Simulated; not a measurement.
Records of electronic-structure calculations.

```
! title: Ta (Im-3m): converging λ and the resistivity
! method: DFT PBE, scalar-relativistic, plane waves, PAW
! program: unnamed code
! settings of one run: cutoff 420 eV, 15×15×15 k-mesh, Methfessel-Paxton occupations, smearing width 0.2 eV, 16×16×16 scattering mesh, 3×3×3 q-mesh
! cost: 16 runs, 8.7 min in all on 4 threads of Arm Neoverse V2, shared host (the runs of this entry)
! notes: The program’s warnings: eigensolver not converged. No spin–orbit coupling, which matters for Ta. The Sommerfeld coefficient follows from γ = (π²/3) k_B² N(E_F)(1 + λ) with both spins counted, 6.17 with the factor and 3.12 without (mJ/(mol K²), run with k mesh 15×15×15). By the run’s own test, which takes the component that moves most, the resistivity at 300 K moves by 8 % between its two finest scattering meshes, so it is not converged. In the run quoted no mode is imaginary at the wavevectors of the 3×3×3 mesh; another run of the session found or stopped at an imaginary mode. Only scattering by harmonic phonons counts; [rest of the remark cut]
! run: PBE, q 3×3×3, k 15×15×15, scattering 16×16×16 (k mesh 15×15×15)
! coupling constant λ: 0.979
! log mean phonon energy ħω_log: 11.9 meV
! states at the Fermi level: 0.662 states/eV/spin/cell
! resistivity at 300 K: 14.2 μΩ cm
! Drude plasma energy: 8.72 eV
! resistivity times mean free path: 4.30 × 10⁻¹⁶ Ω m²
! Hall coefficient at 300 K: 9.8 × 10⁻¹¹ m³/C
! change between its two finest scattering meshes: λ 6 %, resistivity at 300 K 8 %
! time of that run: 75 s
CELL_PARAMETERS angstrom
-1.65787 1.65787 1.65787
1.65787 -1.65787 1.65787
1.65787 1.65787 -1.65787
ATOMIC_POSITIONS crystal
Ta 0.00000 0.00000 0.00000
```

[Logs are printed without paths, hosts, clocks, repeated set-up lines and the standing remarks that a program may print on its own settings, such as how far it seeks lower states.]

[Hosts, paths, dates, database ids (printed as entryN), source tags and the programs' standing remarks are cut or masked in the printed files.]
